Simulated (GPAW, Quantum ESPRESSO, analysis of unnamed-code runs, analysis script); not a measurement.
### Where Ti_Al puts its levels in AlP (F-43m) (GPAW)

The cell holds 54 atoms: 26 Al, 27 P and 1 Ti. Its edges and angles: a = 11.598 Å, b = 11.598 Å, c = 11.598 Å, α = 60.0°, β = 60.0°, γ = 60.0°. It derives from AlP (space group F-43m). Nearest the centre at fractional (0.333, 0.667, 0.667): Ti35 at 0.05 Å, P36 at 2.37 Å, P18 at 2.40 Å, P34 at 2.42 Å, P30 at 2.42 Å, Al53 at 3.85 Å, Al23 at 3.86 Å, Al31 at 3.86 Å.

- method: GPAW plane-wave PAW DFT, PBEsol; relaxation of all atoms of a defect supercell (and 4 further levels or steps)
- program: GPAW 26.7.0 and analysis script
- settings of one run: k points one point (1/4, 1/4, 1/4), mode pw, nbands 121, convergence density: 1e-05, forces: 0.001, cutoff 550 eV, ecut scale 550, cell from relaxed with Quantum ESPRESSO at this level in an earlier run
- cost: 4 runs, 26 min in all on 8 MPI ranks of Arm Neoverse V2, shared host (the runs of this entry)
- notes: Keep in mind: PBEsol makes the gap too small and tends to spread out bound carriers; force components of up to 0.21 eV/Å remain in a run at the final settings.
- gap of the host: 1.45 eV
- level (plus 1/0): 0.95 eV above the valence top
- formation energy at charge plus 1, Fermi level at the valence top, the exchanged atoms from their elements: 0.10 eV
- formation energy at charge 0, Fermi level at the valence top, the exchanged atoms from their elements: 1.05 eV

With GPAW, Ti_Al has (+1/0) at 0.95 eV above the valence top, in a gap of 1.45 eV (charges 0 to +1 were run). The largest correction, 0.186 eV at charge +1, is 0.186 eV from the point charge and 0.000 eV from the shift.

[Hosts, paths, dates, database ids (printed as entryN), source tags and the programs' standing remarks are cut or masked in the printed files.]

[This study's Quantum ESPRESSO runs used version 7.5.]
